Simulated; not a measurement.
# Angle-resolved view of monolayer T-CdI2, strain -1 %, part 2 of 2

Wanted: the bands by layer, the work function or ionisation potential, and valence spectra of monolayer T-CdI2, strain -1 %. Spin–orbit coupling is left out of the bands unless a step names it.

DFT, PBEsol, plane-wave PAW, scalar-relativistic; PAW set soft_1.

So far, gap on the k-mesh (eV): step 2 (relaxing the atoms) 2.45.

### Step 3. Bands by layer

The main run: bands along the zone's path, the projected DOS and the planar potential.

input.yaml reads:

```yaml
crystal:
  lattice:
    - [4.2015600002, 0.0, 0.0]
    - [-2.1007800001, 3.6386576957, 0.0]
    - [0.0, 0.0, 18.4185256]
  atoms:
    - { symbol: I, position: [0.3333333333, 0.6666666667, 0.5923953702] }
    - { symbol: Cd, position: [0.0, 0.0, 0.5] }
    - { symbol: I, position: [0.6666666667, 0.3333333333, 0.4076046298] }
kpoints:
  mp_grid: { grid: [6, 6, 1] }
scf:
  occupations: { method: fermi_dirac, width: 0.02 }
  n_extra_bands: 8
hamiltonian:
  xc: pbesol
  pseudopotentials: { kind: paw, paw: { folder: soft_1 }, xc_functional: pbe }
output:
  forces: true
  write_potential: true
  volumetric_format: []
  dos:
    projected: true
    de: 0.05
    e_range: [-30, 12]
    method: { smearing: { sigma: 0.12, scheme: gaussian } }
  eigenstates:
    kpoints:
      - [0.33333333, 0.33333333, 0.0]
      - [0.31666667, 0.31666667, 0.0]
      - [0.3, 0.3, 0.0]
      - [0.28333333, 0.28333333, 0.0]
      - [0.26666667, 0.26666667, 0.0]
      - [0.25, 0.25, 0.0]
      # [... 40 more points ...]
      - [0.36666667, 0.26666667, 0.0]
      - [0.35, 0.3, 0.0]
    e_range: [-8.0, 6.0]
    unfold:
      supercell_matrix: [[1, 0, 0], [0, 1, 0], [0, 0, 1]]
      layers:
        axis: 3
        edges: [0.190432, 0.430703, 0.467424, 0.532576, 0.569296, 0.809568]
```

Command:

```sh
> dft run input.yaml --threads 4 --pin off --max-ram 11264MiB --backend cpu --events-out ev --progress --plain --runs-dir out
```

Numbers of over 12 decimals in the logs are rounded to 6 here.

Log:

```text
[...]
Crystal: 3 atoms, lattice volume = 281.583 Å³
Basis set: ecut = 420 eV, 5419 PW (Γ), exchange–correlation on 60×60×250 points (8 copies of the dense FFT grid, shifted against one another)
Bands: 35, of which v1, the nominal top of the filled ones, is band 27 counted from 1 (26 counted from 0)
Symmetry: 12 space group operations
[...]
k-points: 7 of 36
[...]
SCF iter   8: F=-23050.554390 eV  HF=-23050.554390 eV  |F-HF|=1.22e-8  |Δ(HF+E_count)|=   5.23e-8  Δρ=1.48e-6  dr2=6.75e-9  ethr=1.85e-10  ⟨swp⟩=17.7  Hψ=1975  notcnv=0
SCF 1 converged in 8 iterations: F = -23050.554390 eV  dr2 = 6.75e-9
[...]
NSCF: frozen V_eff on 48 k-points
[...]
SCF converged after 8 iterations
Free energy (F): -23050.554390 eV
[...]
Internal energy: -23050.554390 eV  (E = F + TS)
E sigma→0 (E₀):  -23050.554390 eV
Fermi energy:    -0.302309 eV
[...]
--- Forces (eV/Å), atoms counted from 1 ---
  atom   1  I      0.00000000    -0.00000000     0.04803641
  atom   2  Cd    -0.00000000     0.00000000     0.00000000
  atom   3  I      0.00000000     0.00000000    -0.04803641
  max |Σ_I F_I| component: 1.85e-17 eV/Å
--- Band table (eV; the first three rows and the last of 7) ---
  k-point 0: bands = [... 23 lower, -1.8508, -1.8508, -1.5303, -1.5303, 1.4195, 2.8771, 4.3992, 4.4616, ... 4 higher]
  k-point 1: bands = [... 23 lower, -2.3603, -2.2586, -2.2041, -1.5533, 1.9357, 3.5404, 4.2582, 4.6248, ... 4 higher]
  k-point 2: bands = [... 23 lower, -3.1163, -2.7360, -2.0970, -1.6850, 1.3622, 3.5995, 4.5997, 5.3737, ... 4 higher]
  k-point 6: bands = [... 23 lower, -4.0094, -3.7110, -2.1852, -2.1852, 1.6229, 4.5670, 4.5670, 6.1238, ... 4 higher]
```

The job ended after 3 s (4 threads of Intel Xeon 6975P-C (Granite Rapids), shared host; peak memory 0.71 GiB; 11 s of CPU time).

This step gave:

- free energy: -23050.5544 eV
- zero of energy: valence-band maximum
- share of occupied states in no projected shell: 0.0097 of the occupied states in the window
- ionisation potential, upper face: 6.260 eV
- ionisation potential, lower face: 6.260 eV

A(k,E), total over k along the path and E. Zero: valence-band maximum.

Values in eV⁻¹, 12 rows by 16 columns, each cell a mean:
```
1.7 1.1 1.5 2.2 2.5 2.1 2.3 2.1 1.9 1.2 1.0 1.0 1.2 1.1 1.5 1.7
0.0 0.0 0.0 0.1 0.1 0.9 0.9 1.0 0.9 0.8 0.6 0.8 0.8 0.2 0.0 0.0
0.8 0.7 0.9 0.9 0.8 0.7 0.3 0.5 0.9 0.8 0.2 0.0 0.0 0.0 0.3 0.8
0.1 0.1 0.1 0.0 0.0 0.1 0.7 0.3 0.0 0.1 0.7 0.9 0.9 0.8 0.6 0.1
0.0 0.0 0.0 0.0 0.0 0.0 0.0 0.0 0.0 0.0 0.0 0.0 0.0 0.0 0.0 0.0
0.1 0.1 0.1 0.1 0.2 1.0 1.6 1.2 0.8 0.9 0.4 0.2 0.2 0.1 0.1 0.1
1.7 1.8 1.9 2.4 3.2 3.4 3.0 3.2 3.3 2.3 2.0 1.8 1.6 1.8 1.7 1.8
1.0 1.3 1.7 1.8 1.3 0.1 0.1 0.1 0.6 1.5 1.3 1.7 1.8 1.9 1.7 1.0
1.7 1.4 0.8 0.2 0.1 0.1 0.1 0.1 0.1 0.2 0.8 0.9 0.8 0.9 1.2 1.7
0.9 0.8 0.9 0.9 0.7 0.7 0.7 0.7 0.7 0.8 0.9 0.9 0.9 0.8 1.0 0.9
0.0 0.0 0.0 0.0 0.0 0.0 0.0 0.0 0.0 0.0 0.0 0.0 0.0 0.0 0.0 0.0
0.0 0.0 0.0 0.0 0.0 0.0 0.0 0.0 0.0 0.0 0.0 0.0 0.0 0.0 0.0 0.0
```
Columns: k along the path (Å⁻¹) from 0 to 2.36; rows upwards: E (eV) from -6.47 to 6.19.

A(k,E), top over k along the path and E. Zero: valence-band maximum.

Values in eV⁻¹, 12 rows by 16 columns, each cell a mean:
```
0.41 0.29 0.40 0.62 0.71 0.60 0.58 0.57 0.55 0.36 0.30 0.31 0.38 0.31 0.39 0.42
0.01 0.01 0.01 0.02 0.04 0.24 0.25 0.26 0.23 0.22 0.17 0.23 0.21 0.07 0.01 0.01
0.20 0.19 0.22 0.21 0.19 0.17 0.06 0.13 0.20 0.18 0.05 0.01 0.01 0.01 0.09 0.21
0.03 0.03 0.02 0.01 0.01 0.03 0.17 0.08 0.01 0.02 0.17 0.21 0.21 0.19 0.15 0.04
0.01 0.01 0.01 0.01 0.01 0.01 0.01 0.01 0.01 0.01 0.01 0.01 0.01 0.01 0.01 0.01
0.02 0.02 0.02 0.03 0.08 0.36 0.56 0.45 0.28 0.32 0.16 0.08 0.06 0.03 0.02 0.02
0.56 0.57 0.65 0.82 1.09 1.15 1.02 1.08 1.08 0.74 0.62 0.59 0.55 0.59 0.55 0.58
0.34 0.40 0.51 0.56 0.40 0.04 0.03 0.03 0.18 0.48 0.44 0.52 0.55 0.57 0.52 0.35
0.50 0.41 0.26 0.05 0.03 0.03 0.03 0.03 0.03 0.05 0.25 0.27 0.26 0.29 0.35 0.50
0.20 0.19 0.22 0.20 0.17 0.17 0.16 0.17 0.17 0.19 0.21 0.21 0.22 0.20 0.22 0.21
0.01 0.01 0.01 0.00 0.00 0.00 0.00 0.00 0.00 0.00 0.01 0.01 0.01 0.01 0.01 0.01
0.00 0.00 0.00 0.00 0.00 0.00 0.00 0.00 0.00 0.00 0.00 0.00 0.00 0.00 0.00 0.00
```
Columns: k along the path (Å⁻¹) from 0 to 2.36; rows upwards: E (eV) from -6.47 to 6.19.

A(k,E), middle over k along the path and E. Zero: valence-band maximum.

Ten even steps from '0' (0.00 eV⁻¹) to '9' (1.02 eV⁻¹), each cell a mean:
```
996467752234443232222324203999
000010134410000111111100121000
000000000021012111101111000000
000000000000110000000000000000
000012333200000232000000000000
333331000023332101342000013443
000000000000000000002343320000
000000000000000000000000000000
000000000000000000000000000000
000000000000000000000000000000
000000000012221000000000000000
322111222122222211122222232233
111112113421112332211000000011
000111232000000012112344442100
233333200000000000210000001332
322110000000000000011110112223
000001333333333333310011100000
333332000000000000023333333443
000000000000000000000000000000
000000000000000000000000000000
000000000000000000000000000000
000000000000000000000000000000
```
Columns: k along the path (Å⁻¹) from 0 to 2.36; rows upwards: E (eV) from -6.47 to 6.19.

Peaks of A(k,E) at the labelled points: for each region the eleven nearest the zero at most, each over 6 % of that point's highest, and the highest may be left out; weight and spread sum the levels within three half widths or 0.3 eV, so near peaks share levels. Peaks of the spectral function, the first 40 of 66 rows:

| point | weight on | E (eV) | A (1/eV) | weight near the peak | rms spread of levels (eV) |
| --- | --- | --- | --- | --- | --- |
| K | total | -3.85 | 6.21 | 1 | 0 |
| K | total | -2.47 | 12.68 | 3 | 0.141 |
| K | total | -2.17 | 6.53 | 1 | 0 |
| K | total | -0.65 | 12.71 | 2 | 0 |
| K | total | 3.15 | 6.307 | 1 | 0 |
| K | total | 6.09 | 12.31 | 2 | 0 |
| K | top | -3.85 | 1.365 | 0.219 | 0 |
| K | top | -2.47 | 3.603 | 0.928 | 0.146 |
| K | top | -2.17 | 2.339 | 0.362 | 0 |
| K | top | -0.65 | 4.067 | 0.64 | 0 |
| K | top | 3.15 | 1.695 | 0.269 | 0 |
| K | top | 6.09 | 3.011 | 0.489 | 0 |
| K | middle | -3.85 | 1.541 | 0.249 | 0 |
| K | middle | -2.47 | 2.395 | 0.415 | 0.081 |
| K | middle | -2.19 | 0.275 | 0.415 | 0.081 |
| K | middle | -0.65 | 1.68 | 0.264 | 0 |
| K | middle | 3.15 | 1.741 | 0.276 | 0 |
| K | middle | 6.09 | 4.022 | 0.654 | 0 |
| Γ | total | -3.45 | 6.342 | 1 | 0 |
| Γ | total | -0.93 | 6.348 | 1 | 0 |
| Γ | total | -0.31 | 12.74 | 2 | 0 |
| Γ | total | 0.01 | 12.72 | 2 | 0 |
| Γ | total | 2.95 | 6.38 | 1 | 0 |
| Γ | total | 4.41 | 6.401 | 1 | 0 |
| Γ | total | 5.97 | 9.553 | 4 | 0.154 |
| Γ | top | -3.45 | 1.513 | 0.238 | 0 |
| Γ | top | -0.93 | 1.919 | 0.301 | 0 |
| Γ | top | -0.31 | 4.544 | 0.714 | 0 |
| Γ | top | 0.01 | 4.542 | 0.714 | 0 |
| Γ | top | 2.95 | 1.475 | 0.231 | 0 |
| Γ | top | 4.41 | 1.73 | 0.27 | 0 |
| Γ | top | 5.99 | 2.878 | 0.915 | 0.146 |
| Γ | middle | -3.45 | 1.799 | 0.284 | 0 |
| Γ | middle | -0.93 | 0.681 | 0.108 | 0 |
| Γ | middle | -0.31 | 0.681 | 0.105 | 0 |
| Γ | middle | 0.01 | 1.081 | 0.171 | 0 |
| Γ | middle | 2.95 | 1.358 | 0.213 | 0 |
| Γ | middle | 4.41 | 0.824 | 0.129 | 0 |
| Γ | middle | 5.99 | 0.433 | 0.746 | 0.086 |
| M | total | -3.99 | 6.39 | 1 | 0 |

The DOS has structure finer than the step of the table below, so its rows give means over 1 eV, whole bins alone (the curve runs from -13.9 to 7.35 eV). Peaks (eV: height): total -11.4: 10.9, -7.3: 29.6, -0.6: 8.49, 7.0: 8.78; I 5p -2.7: 2.73, -2.0: 3.80, -1.6: 4.73, -0.6: 8.14; Cd 4d -7.3: 28.8; I 5s -11.4: 10.4; Cd 5s -3.8: 1.48, 2.5: 0.407, 3.0: 1.92, 3.5: 1.45.

* holds the states left over by the projection beside any projected weight of its own. Table of DOS by E, zero at the valence-band maximum; means over each step; values in states/eV/cell:

| E (eV) | total | I 5p | Cd 4d | I 5s | Cd 5s | Cd 5p* |
| --- | --- | --- | --- | --- | --- | --- |
| -13 | 0 | 0 | 0 | 1.2e-5 | 2.6e-6 | 0 |
| -12 | 2.42 | 0.0175 | 0.0484 | 2.22 | 0.124 | 0.00372 |
| -11 | 1.58 | 0.00653 | 0.0556 | 1.51 | 0.00953 | 0.00302 |
| -10 | 0 | 0 | 0 | 0 | 0 | 0 |
| -9 | 0 | 0 | 0 | 0 | 0 | 0 |
| -8 | 2.02 | 0.0518 | 1.96 | 0.00843 | 0.00101 | 0.00218 |
| -7 | 7.98 | 0.129 | 7.75 | 0.0896 | 0.00530 | 0.00593 |
| -6 | 0 | 0 | 0 | 0 | 0 | 0 |
| -5 | 0 | 0 | 0 | 0 | 0 | 0 |
| -4 | 1.61 | 0.943 | 0.0222 | 0.0637 | 0.568 | 0.00998 |
| -3 | 1.57 | 1.36 | 0.0145 | 0.0383 | 0.113 | 0.0463 |
| -2 | 2.70 | 2.55 | 0.0224 | 0.00677 | 0.0113 | 0.101 |
| -1 | 4.02 | 3.85 | 0.0672 | 0.00595 | 0.0120 | 0.0793 |
| 0 | 2.11 | 2.05 | 0.0545 | 3.3e-4 | 9.3e-4 | 0.0103 |
| 1 | 0 | 0 | 0 | 0 | 0 | 0 |
| 2 | 0.111 | 0.0393 | 2.0e-4 | 0.00108 | 0.0612 | 0.00948 |
| 3 | 1.65 | 0.627 | 0.00138 | 0.0324 | 0.831 | 0.158 |
| 4 | 0.282 | 0.0917 | 1.3e-4 | 0.00970 | 0.118 | 0.0634 |
| 5 | 0.855 | 0.0227 | 5.0e-5 | 0.00297 | 0.0235 | 0.805 |
| 6 | 4.13 | 0.102 | 5.5e-4 | 0.00318 | 0.0282 | 4.00 |

Sums over each group's atoms; a table of it gives point samples, which can step over narrow peaks. The DOS of the group by E, zero at the valence-band maximum; values in states/eV:

| E (eV) | layer 2: Cd 4d | layer 1: I 5p | layer 3: I 5p | layer 1: I 5s | layer 3: I 5s | layer 2: Cd 5s |
| --- | --- | --- | --- | --- | --- | --- |
| -13 | 0 | 0 | 0 | 0 | 0 | 0 |
| -12 | 0.00252 | 0.00694 | 0.00694 | 0.573 | 0.573 | 0.178 |
| -11 | 2.1e-4 | 1.0e-5 | 1.0e-5 | 0.00263 | 0.00263 | 3.8e-6 |
| -10 | 0 | 0 | 0 | 0 | 0 | 0 |
| -9 | 0 | 0 | 0 | 0 | 0 | 0 |
| -8 | 0.00322 | 5.1e-5 | 5.1e-5 | 0 | 0 | 0 |
| -7 | 1.85 | 0.0161 | 0.0161 | 0.0293 | 0.0293 | 0.00186 |
| -6 | 0 | 0 | 0 | 0 | 0 | 0 |
| -5 | 0 | 0 | 0 | 0 | 0 | 0 |
| -4 | 0.0319 | 0.570 | 0.570 | 0.0194 | 0.0194 | 0.724 |
| -3 | 0.00569 | 0.553 | 0.553 | 0.00245 | 0.00245 | 4.8e-4 |
| -2 | 0.0304 | 1.46 | 1.46 | 0.00359 | 0.00359 | 0.0190 |
| -1 | 0.0195 | 1.19 | 1.19 | 0.00155 | 0.00155 | 0.00342 |
| 0 | 0.0511 | 0.911 | 0.911 | 0 | 0 | 7.3e-6 |
| 1 | 0 | 0 | 0 | 0 | 0 | 0 |
| 2 | 0 | 1.3e-4 | 1.3e-4 | 0 | 0 | 3.9e-4 |
| 3 | 0.00241 | 0.510 | 0.510 | 0.0181 | 0.0181 | 1.36 |
| 4 | 0 | 1.0e-5 | 1.0e-5 | 0 | 0 | 2.2e-5 |
| 5 | 9.7e-5 | 0.0237 | 0.0237 | 0.00313 | 0.00313 | 0.0479 |
| 6 | 8.0e-4 | 0.0568 | 0.0568 | 0.00193 | 0.00193 | 0.0343 |
| 7 | 9.7e-4 | 0.0561 | 0.0561 | 7.7e-4 | 7.7e-4 | 0.0224 |

This run's widths, added to any smearing of the DOS itself: Gaussian 0.1 eV, Lorentzian 0.05 eV. The intensity by binding energy, zero at the valence-band maximum; values in % of the maximum within 13 eV:

| binding energy (eV) | 21.2 eV | 100 eV | 1486.7 eV | 5950 eV |
| --- | --- | --- | --- | --- |
| -1.0 | 0.234 | 0.0585 | 0.0373 | 0.123 |
| -0.5 | 0.579 | 0.139 | 0.0868 | 0.297 |
| 0.0 | 18.9 | 4.39 | 2.70 | 9.53 |
| 0.5 | 54.9 | 12.7 | 7.81 | 27.7 |
| 1.0 | 21.7 | 4.89 | 2.95 | 10.9 |
| 1.5 | 32.4 | 7.35 | 4.42 | 16.4 |
| 2.0 | 31.6 | 7.20 | 4.35 | 16.0 |
| 2.5 | 15.9 | 3.67 | 2.22 | 8.09 |
| 3.0 | 9.10 | 2.10 | 1.26 | 4.67 |
| 3.5 | 14.1 | 4.64 | 2.69 | 11.0 |
| 4.0 | 10.4 | 3.21 | 1.96 | 7.74 |
| 4.5 | 0.315 | 0.120 | 0.0870 | 0.231 |
| 5.0 | 0.178 | 0.0924 | 0.0775 | 0.139 |
| 5.5 | 0.167 | 0.115 | 0.105 | 0.145 |
| 6.0 | 0.227 | 0.191 | 0.183 | 0.214 |
| 6.5 | 0.492 | 0.467 | 0.459 | 0.489 |
| 7.0 | 6.77 | 6.85 | 6.78 | 7.01 |
| 7.5 | 69.9 | 69.0 | 69.0 | 69.1 |
| 8.0 | 1.04 | 1.03 | 1.02 | 1.05 |
| 8.5 | 0.285 | 0.283 | 0.273 | 0.305 |
| 9.0 | 0.140 | 0.146 | 0.133 | 0.173 |
| 9.5 | 0.0853 | 0.104 | 0.0856 | 0.143 |
| 10.0 | 0.0587 | 0.101 | 0.0700 | 0.166 |
| 10.5 | - | 0.153 | 0.0833 | 0.292 |
| 11.0 | - | 0.567 | 0.252 | 1.19 |
| 11.5 | - | 34.7 | 14.6 | 74.6 |
| 12.0 | - | 5.31 | 2.18 | 11.8 |
| 12.5 | - | 0.210 | 0.0944 | 0.446 |
| 13.0 | - | 0.0777 | 0.0384 | 0.157 |
| 13.5 | - | 0.0446 | 0.0238 | 0.0871 |

Maxima picked by a test of local sharpness, so broad peaks and shoulders can be missing; peaks within 0.45 eV of a curve's cut are left out. Valence peaks, by row:

| photon energy (eV) | binding energy (eV) | height (% of the maximum within 13 eV) | main shell | its share (%) |
| --- | --- | --- | --- | --- |
| 21.2 | 7.372 | 100 | Cd 4d | 96.2 |
| 21.2 | 3.822 | 18.65 | I 5p | 98.61 |
| 21.2 | 3.522 | 15.02 | I 5p | 98.87 |
| 21.2 | 2.772 | 23.38 | I 5p | 99.33 |
| 21.2 | 1.972 | 33.74 | I 5p | 99.26 |
| 21.2 | 1.622 | 40.9 | I 5p | 99.49 |
| 21.2 | 0.672 | 70.23 | I 5p | 98.89 |
| 100 | 11.47 | 37.6 | I 5s | 96.08 |
| 100 | 7.372 | 100 | Cd 4d | 98.35 |
| 100 | 3.822 | 5.778 | I 5p | 70.76 |
| 100 | 2.772 | 5.332 | I 5p | 96.81 |
| 100 | 1.972 | 7.691 | I 5p | 96.79 |
| 100 | 1.622 | 9.244 | I 5p | 97.83 |
| 100 | 0.672 | 16.24 | I 5p | 95.03 |
| 1487 | 11.47 | 15.79 | I 5s | 90.99 |
| 1487 | 7.372 | 100 | Cd 4d | 99.17 |
| 1487 | 1.972 | 4.647 | I 5p | 95.28 |
| 1487 | 1.622 | 5.552 | I 5p | 96.9 |
| 1487 | 0.672 | 9.966 | I 5p | 92.13 |
| 5950 | 11.47 | 80.68 | I 5s | 97.84 |
| 5950 | 7.372 | 100 | Cd 4d | 96.32 |
| 5950 | 3.822 | 14.04 | I 5p | 65.16 |
| 5950 | 3.522 | 11.77 | I 5p | 62.74 |
| 5950 | 2.772 | 11.84 | I 5p | 97.56 |
| 5950 | 1.972 | 17.08 | I 5p | 97.52 |
| 5950 | 1.622 | 20.59 | I 5p | 98.28 |
| 5950 | 0.672 | 35.47 | I 5p | 97.37 |

From the valence-band maximum. Planar mean, electrostatic potential against z:

| z (Å) | planar mean, electrostatic potential (eV) |
| --- | --- |
| 0.0 | 6.26 |
| 0.5 | 6.26 |
| 1.0 | 6.26 |
| 1.5 | 6.26 |
| 2.0 | 6.26 |
| 2.5 | 6.26 |
| 3.0 | 6.26 |
| 3.5 | 6.26 |
| 4.0 | 6.26 |
| 4.5 | 6.25 |
| 5.0 | 6.23 |
| 5.5 | 6.12 |
| 6.0 | 5.65 |
| 6.5 | 3.53 |
| 7.0 | -2.47 |
| 7.5 | -3.75 |
| 8.0 | -3.87 |
| 8.5 | -1.55 |
| 9.0 | -2.79 |
| 9.5 | -2.56 |
| 10.0 | -1.69 |
| 10.5 | -4.04 |
| 11.0 | -3.68 |
| 11.5 | -1.84 |
| 12.0 | 4.12 |
| 12.5 | 5.79 |
| 13.0 | 6.15 |
| 13.5 | 6.24 |
| 14.0 | 6.25 |
| 14.5 | 6.26 |
| 15.0 | 6.26 |
| 15.5 | 6.26 |
| 16.0 | 6.26 |
| 16.5 | 6.26 |
| 17.0 | 6.26 |
| 17.5 | 6.26 |
| 18.0 | 6.26 |

Sums over each group's atoms; left-over states aren't shared out by site. Site centres, by row:

| group | element | shell | occupied states | centre of occupied part (eV) | centre up to the window's top (eV) |
| --- | --- | --- | --- | --- | --- |
| layer 1 | I | 5s | 1.972 | -11.23 | -11.04 |
| layer 1 | I | 5p | 5.478 | -1.622 | -1.194 |
| layer 2 | Cd | 5s | 0.8454 | -4.973 | -0.3689 |
| layer 2 | Cd | 4d | 9.992 | -7.31 | -7.306 |
| layer 3 | I | 5s | 1.972 | -11.23 | -11.04 |
| layer 3 | I | 5p | 5.478 | -1.622 | -1.194 |

Recipe: projected DOS times atomic cross section and asymmetry factor (unpolarised light, 54.7° from the beam), occupied states only, Fermi edge at 20 K, a Lorentzian width of 0.05 eV growing by 0 eV per eV of binding energy, and a resolution of 0.1 eV. Each atom is damped by exp[−depth/(λ cos θ)], θ = 75° from the normal, λ from the universal curve. Curves are cut 10 eV under the photon energy, above any shell that the free atom's threshold puts out of reach, or at the lower edge of the window: 10.5 eV at 21.2 eV, 14 eV at 100 eV, 14 eV at 1486.7 eV and 14 eV at 5950 eV. A star in tables and legends marks shells that hold the states left over by the projection (1.0 % of the filled ones), a stand-in for orbitals that the files don't project on. Matrix elements of the solid and inelastic losses aren't modelled, nor non-dipole terms, which matter above 3 keV.

Share of each shell in the spectrum's area (%), by photon energy:

| shell | 21.2 eV | 100 eV | 1486.7 eV | 5950 eV |
| --- | --- | --- | --- | --- |
| I 5s | 0.0 | 19.8 | 10.3 | 26.9 |
| I 5p | 72.6 | 28.9 | 22.4 | 40.2 |
| Cd 5s | 0.0 | 1.0 | 0.8 | 2.1 |
| Cd 4d | 27.3 | 50.4 | 66.4 | 30.7 |

Regions along c: top from 10.5 to 14.9 Å, middle from 8.6 to 9.8 Å.

States with weight above 0.08 nearest the zero at K of the zone, within the window kept, -4.0 to 6.2 eV (levels that the program groups as degenerate share a row):

| E (eV) | weight, total | weight, top | weight, middle |
| --- | --- | --- | --- |
| -3.86 | 1.00 | 0.22 | 0.25 |
| -2.48 | 2.00 | 0.57 | 0.38 |
| -2.18 | 1.00 | 0.36 | 0.03 |
| -0.66 | 2.00 | 0.64 | 0.26 |
| 3.15 | 1.00 | 0.27 | 0.28 |
| 6.10 | 2.00 | 0.49 | 0.65 |

States with weight above 0.08 nearest the zero at Γ of the zone, within the window kept, -4.0 to 6.2 eV (levels that the program groups as degenerate share a row):

| E (eV) | weight, total | weight, top | weight, middle |
| --- | --- | --- | --- |
| -3.46 | 1.00 | 0.24 | 0.28 |
| -0.94 | 1.00 | 0.30 | 0.11 |
| -0.32 | 2.00 | 0.71 | 0.10 |
| 0.00 | 2.00 | 0.71 | 0.17 |
| 2.95 | 1.00 | 0.23 | 0.21 |
| 4.41 | 1.00 | 0.27 | 0.13 |
| 5.93 | 1.00 | 0.23 | 0.03 |
| 5.99 | 1.00 | 0.34 | 0.03 |

States with weight above 0.08 nearest the zero at M of the zone, within the window kept, -4.0 to 6.2 eV (levels that the program groups as degenerate share a row):

| E (eV) | weight, total | weight, top | weight, middle |
| --- | --- | --- | --- |
| -3.99 | 1.00 | 0.23 | 0.25 |
| -3.08 | 1.00 | 0.31 | 0.13 |
| -1.64 | 1.00 | 0.30 | 0.17 |
| -1.43 | 1.00 | 0.31 | 0.11 |
| -0.50 | 1.00 | 0.29 | 0.16 |
| -0.23 | 1.00 | 0.38 | 0.06 |
| 2.45 | 1.00 | 0.24 | 0.28 |
| 5.01 | 1.00 | 0.28 | 0.15 |
| 6.20 | 1.00 | 0.30 | 0.19 |
| 6.23 | 1.00 | 0.33 | 0.15 |

The largest force component on a free atom is 0.048 eV/Å, a little over the usual target of 0.03 eV/Å.

### Step 4. Summary of results

```json
{
 "ionisation potential": "6.26 eV",
 "electron affinity (Kohn–Sham)": "3.81 eV"
}
```

**Reading.** The valence top of monolayer T-CdI2, strain -1 % lies 6.26 eV below the vacuum and the lowest empty level 3.81 eV. The gap on the path is indirect, from a point between Γ and M to M. At 21.2 eV the valence spectrum has its highest listed peaks within 10.1 eV at 0.7 eV (I 5p), 1.6 eV (I 5p), 2.0 eV (I 5p) and 7.4 eV (Cd 4d). At 1486.7 eV the valence spectrum has its highest listed peak within 13 eV at 7.4 eV (Cd 4d). The shell named is the one with most of the intensity, cross sections included, not always the one with most states there. In the main run, from 1486.7 eV towards hard X-rays the I 5s share grows by 17 points, as its cross section falls more slowly with photon energy than those of the shells it gains on. The strain counts from the parent's lattice, not from this functional's own. Semilocal functionals put filled localised shells such as Cd 4d too near the top of the filled states. Spin–orbit coupling is left out, which matters for the heavy atoms here. The affinity uses the Kohn–Sham gap, which is too small, so the true affinity is lower and the true ionisation potential usually higher.

[Logs are printed without paths, hosts, clocks, repeated set-up lines and the standing remarks that a program may print on its own settings, such as how far it seeks lower states.]

[Hosts, paths, dates, database ids (printed as entryN), source tags and the programs' standing remarks are cut or masked in the printed files.]

[Maps of the electrostatic potential energy from the program leave out the sawtooth potential of an applied field or a dipole correction, so their vacuum need not be flat; work functions include it.]
